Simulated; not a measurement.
# Collinear magnetic orders of KVF3, part 2 of 2

Wanted: the moments of KVF3 and the energy of each order that was tried.

Plane-wave spin-polarised DFT; first run at r²SCAN with U = 1.6 eV on V d; each input names its own settings.

So far, largest site moment (μB): step 2 (order 1, typed as ferro +) 2.27; step 3 (run 2 (antiferro q=(1/2,1/2,1/2) +−)) 2.26; step 4 (order 3, typed as antiferro q=(0,0,1/2) +−) 2.26.

In doubt: couplings from runs with rigid moments are approximate, which bears on exchange couplings and what follows from them.

### Step 5. Order 4, typed as antiferro q=(0,1/2,1/2) +−

Level of this step: r²SCAN with U = 1.6 eV on V d; plane-wave spin-polarised DFT, collinear, default PAW files, self-consistent single point.

The density is converged from the given moments; the state reached depends on that start.

The shells start from the occupation matrices of the lowest run so far, in the hope that the orders share one orbital state.

This order needs a doubled cell of 10 atoms.

This run holds the same structure in another cell (b 4.131 → 8.262 Å, c 8.262 → 5.842 Å, α 90.0 → 45.0°).

Contents of input.yaml:

```yaml
crystal:
  lattice:
    - [4.131, 0.0, 0.0]
    - [0.0, 8.262, 0.0]
    - [0.0, 4.131, 4.131]
  atoms:
    - { symbol: K, position: [0.0, 0.0, 0.0] }
    - { symbol: K, position: [0.0, 0.5, 0.0] }
    - { symbol: V, position: [0.5, 0.0, 0.5], spin: 2.0 }
    - { symbol: V, position: [0.5, 0.5, 0.5], spin: -2.0 }
    - { symbol: F, position: [0.5, 0.25, 0.0] }
    - { symbol: F, position: [0.5, 0.75, 0.0] }
    - { symbol: F, position: [0.0, 0.0, 0.5] }
    - { symbol: F, position: [0.0, 0.5, 0.5] }
    - { symbol: F, position: [0.5, 0.75, 0.5] }
    - { symbol: F, position: [0.5, 0.25, 0.5] }
magnetization:
  spin_polarized: true
kpoints:
  mp_grid: { grid: [8, 4, 8] }
hamiltonian:
  xc: r2scan
  hubbard:
    occupation_matrices:
      a1_more:
        matrix:
          - [0.1086, 0.0, 0.0, 0.0, 0.0]
          - [0.0, 0.9955, 0.0, 0.0, 0.0]
          - [0.0, 0.0, 0.9955, 0.0, 0.0]
          - [0.0, 0.0, 0.0, 0.1086, 0.0]
          - [0.0, 0.0, 0.0, 0.0, 0.9955]
      a1_less:
        matrix:
          - [0.0946, 0.0, 0.0, 0.0, 0.0]
          - [0.0, 0.0393, 0.0, 0.0, 0.0]
          - [0.0, 0.0, 0.0393, 0.0, 0.0]
          - [0.0, 0.0, 0.0, 0.0946, 0.0]
          - [0.0, 0.0, 0.0, 0.0, 0.0393]
    sites:
      - { site: 2, l: d, u_eff: 1.6, starting_ns: [{ spin: up, occupation_matrix: a1_more }, { spin: down, occupation_matrix: a1_less }] }
      - { site: 3, l: d, u_eff: 1.6, starting_ns: [{ spin: up, occupation_matrix: a1_less }, { spin: down, occupation_matrix: a1_more }] }
    projectors: ortho-atomic
scf:
  occupations: { method: fermi_dirac, width: 0.05 }
  lower_state_search: "off"
checkpoint:
  write: ground.run
  compress: false
  write_wavefunctions: false
  write_every: 100000
```

The run is started by

```console
> dft run input.yaml --threads 4 --pin off --max-ram 8192MiB --backend cpu --events-out ev --progress --plain --runs-dir out
```

Numbers of over 12 decimals in the logs are rounded to 6 here.

The log of the run:

```text
[...]
Crystal: 10 atoms, lattice volume = 140.992 Å³
Basis set: ecut = 500 eV, 3563 PW (Γ), exchange–correlation on 128×256×180 points (64 copies of the dense FFT grid, shifted against one another)
Bands: 55, of which v1, the nominal top of the filled ones, is band 43 counted from 1 (42 counted from 0)
Symmetry: 16 space group operations
[...]
k-points: 45 of 256
[...]
Free energy (F): -13790.367588 eV
[...]
Internal energy: -13790.367588 eV  (E = F + TS)
E sigma→0 (E₀):  -13790.367588 eV
Fermi energy:    9.037103 eV
[...]
--- Specified on-site occupations, and those of the state reported ---
  electrons in the specified blocks: 7.0216 specified, 7.0182 found
[...]
Occupation matrices written to <dir>
[key lines of the parts left out:]
SCF converged after 14 iterations
Magnetization: 0.0000 μB (43.0000 up, 43.0000 down)
```

The job ended after 21 s (4 threads of Arm Neoverse V2, shared host; peak memory 1.4 GiB; 81 s of CPU time).

The run ends antiferromagnetic, with moments up to 2.26 μB, 4.38 meV an atom below the first run in free energy.

### Step 6. Start 5: ferro +

An open shell under U can end in several orbital states, so this order is run again from the occupation matrices of the lowest run so far.

Contents of input.yaml:

```yaml
crystal:
  lattice:
    - [4.131, 0.0, 0.0]
    - [0.0, 4.131, 0.0]
    - [0.0, 0.0, 4.131]
  atoms:
    - { symbol: K, position: [0.0, 0.0, 0.0] }
    - { symbol: V, position: [0.5, 0.5, 0.5], spin: 2.0 }
    - { symbol: F, position: [0.5, 0.5, 0.0] }
    - { symbol: F, position: [0.0, 0.5, 0.5] }
    - { symbol: F, position: [0.5, 0.0, 0.5] }
magnetization:
  spin_polarized: true
kpoints:
  mp_grid: { grid: [8, 8, 8] }
hamiltonian:
  xc: r2scan
  hubbard:
    occupation_matrices:
      a1_more:
        matrix:
          - [0.1086, 0.0, 0.0, 0.0, 0.0]
          - [0.0, 0.9955, 0.0, 0.0, 0.0]
          - [0.0, 0.0, 0.9955, 0.0, 0.0]
          - [0.0, 0.0, 0.0, 0.1086, 0.0]
          - [0.0, 0.0, 0.0, 0.0, 0.9955]
      a1_less:
        matrix:
          - [0.0946, 0.0, 0.0, 0.0, 0.0]
          - [0.0, 0.0393, 0.0, 0.0, 0.0]
          - [0.0, 0.0, 0.0393, 0.0, 0.0]
          - [0.0, 0.0, 0.0, 0.0946, 0.0]
          - [0.0, 0.0, 0.0, 0.0, 0.0393]
    sites:
      - { site: 1, l: d, u_eff: 1.6, starting_ns: [{ spin: up, occupation_matrix: a1_more }, { spin: down, occupation_matrix: a1_less }] }
    projectors: ortho-atomic
scf:
  occupations: { method: fermi_dirac, width: 0.05 }
  lower_state_search: "off"
checkpoint:
  write: ground.run
  compress: false
  write_wavefunctions: false
  write_every: 100000
```

The log of the run:

```text
[...]
Crystal: 5 atoms, lattice volume = 70.496 Å³
Basis set: ecut = 500 eV, 1791 PW (Γ), exchange–correlation on 128×128×128 points (64 copies of the dense FFT grid, shifted against one another)
Bands: 28, of which v1, the nominal top of the filled ones, is band 22 counted from 1 (21 counted from 0)
Symmetry: 48 space group operations
[...]
k-points: 35 of 512
[...]
Free energy (F): -6895.161874 eV
[...]
Internal energy: -6895.161874 eV  (E = F + TS)
E sigma→0 (E₀):  -6895.161874 eV
Fermi energy:    9.048754 eV
[...]
--- Specified on-site occupations, and those of the state reported ---
  electrons in the specified blocks: 3.5108 specified, 3.5054 found
[...]
Occupation matrices written to <dir>
[key lines of the parts left out:]
SCF converged after 14 iterations
Magnetization: 3.0000 μB (23.0000 up, 20.0000 down)
```

The job ended after 6.5 s (4 threads; peak memory 0.66 GiB; 25 s of CPU time).

The run ends ferromagnetic, with moments up to 2.27 μB.

It ends on the same state as the earlier run of this order.

### Step 7. Energies of the orders

Lowest of the starts tried; no proof of the ground state. Ranking, by row:

```csv
typed order,final state,order kept,energy over the lowest (meV an atom),energy (meV a magnetic atom),largest moment (μB),net moment (μB a cell),atoms
"antiferro q=(1/2,1/2,1/2) +-",antiferromagnetic,yes,0,0,2.26,0,10
"antiferro q=(0,1/2,1/2) +-",antiferromagnetic,yes,2.19,10.95,2.262,0,10
"antiferro q=(0,0,1/2) +-",antiferromagnetic,yes,4.378,21.89,2.264,0,10
ferro +,ferromagnetic,yes,6.574,32.87,2.266,3,5
```

### Step 8. Against a Heisenberg model

Couplings from a run on the lowest state (rigid moments), the nearest shells, then any above a tenth of the largest J:

```csv
pair,distance (Å),mean J (meV),range within the shell (meV)
V–V,4.13,-2.93,0
V–V,5.84,0.00737,0
V–V,7.16,-7.7e-4,0
V–V,8.26,0.00294,0
V–V,9.24,1.0e-5,0
```

With E = −Σ J e·e over ordered pairs, summed pair by pair out to 10.12 Å, the orders cost (meV a magnetic atom):

```csv
typed order,self-consistent,from the couplings
"antiferro q=(1/2,1/2,1/2) +-",0.0,0.0
"antiferro q=(0,1/2,1/2) +-",10.9,11.8
"antiferro q=(0,0,1/2) +-",21.9,23.5
ferro +,32.9,35.1
```

### Step 9. Outcome

```
lowest state found                : antiferromagnetic (typed antiferro q=(1/2,1/2,1/2) +−)
largest site moment in that state : 2.26 μB
net moment a cell in that state   : 0 μB
next state                        : antiferromagnetic, 10.9 meV a magnetic atom higher
```

Of the runs that finished, the antiferromagnetic state from the start «antiferro q=(1/2,1/2,1/2) +−» lies lowest, with moments up to 2.26 μB, 11 meV a magnetic atom below the next, another antiferromagnetic state. The moments on V change by no more than 1 % between the orders, so they keep their size. The couplings rank the orders as the self-consistent runs do; the largest miss is 2.25 meV, on an order at 32.9 meV.

What this leaves open: Only 4 distinct collinear end states were compared; further patterns, canted and longer-period orders are not in the ranking. The cell is a database entry; whether it is the phase that this substance takes at low temperature was not checked, so the results belong to this structure alone. The program's own search for lower states was off in the run that this rests on.

[Logs and program files are shortened in this print: banners, set-up blocks, solver, clock and traceback lines can be left out without a mark of their own.]

[Logs are printed without paths, hosts, clocks, repeated set-up lines and the standing remarks that a program may print on its own settings, such as how far it seeks lower states.]

[Hosts, paths, dates, database ids (printed as entryN), source tags and the programs' standing remarks are cut or masked in the printed files.]

[Where a cell is said to come from a database of computed structures, the database is the Materials Project.]
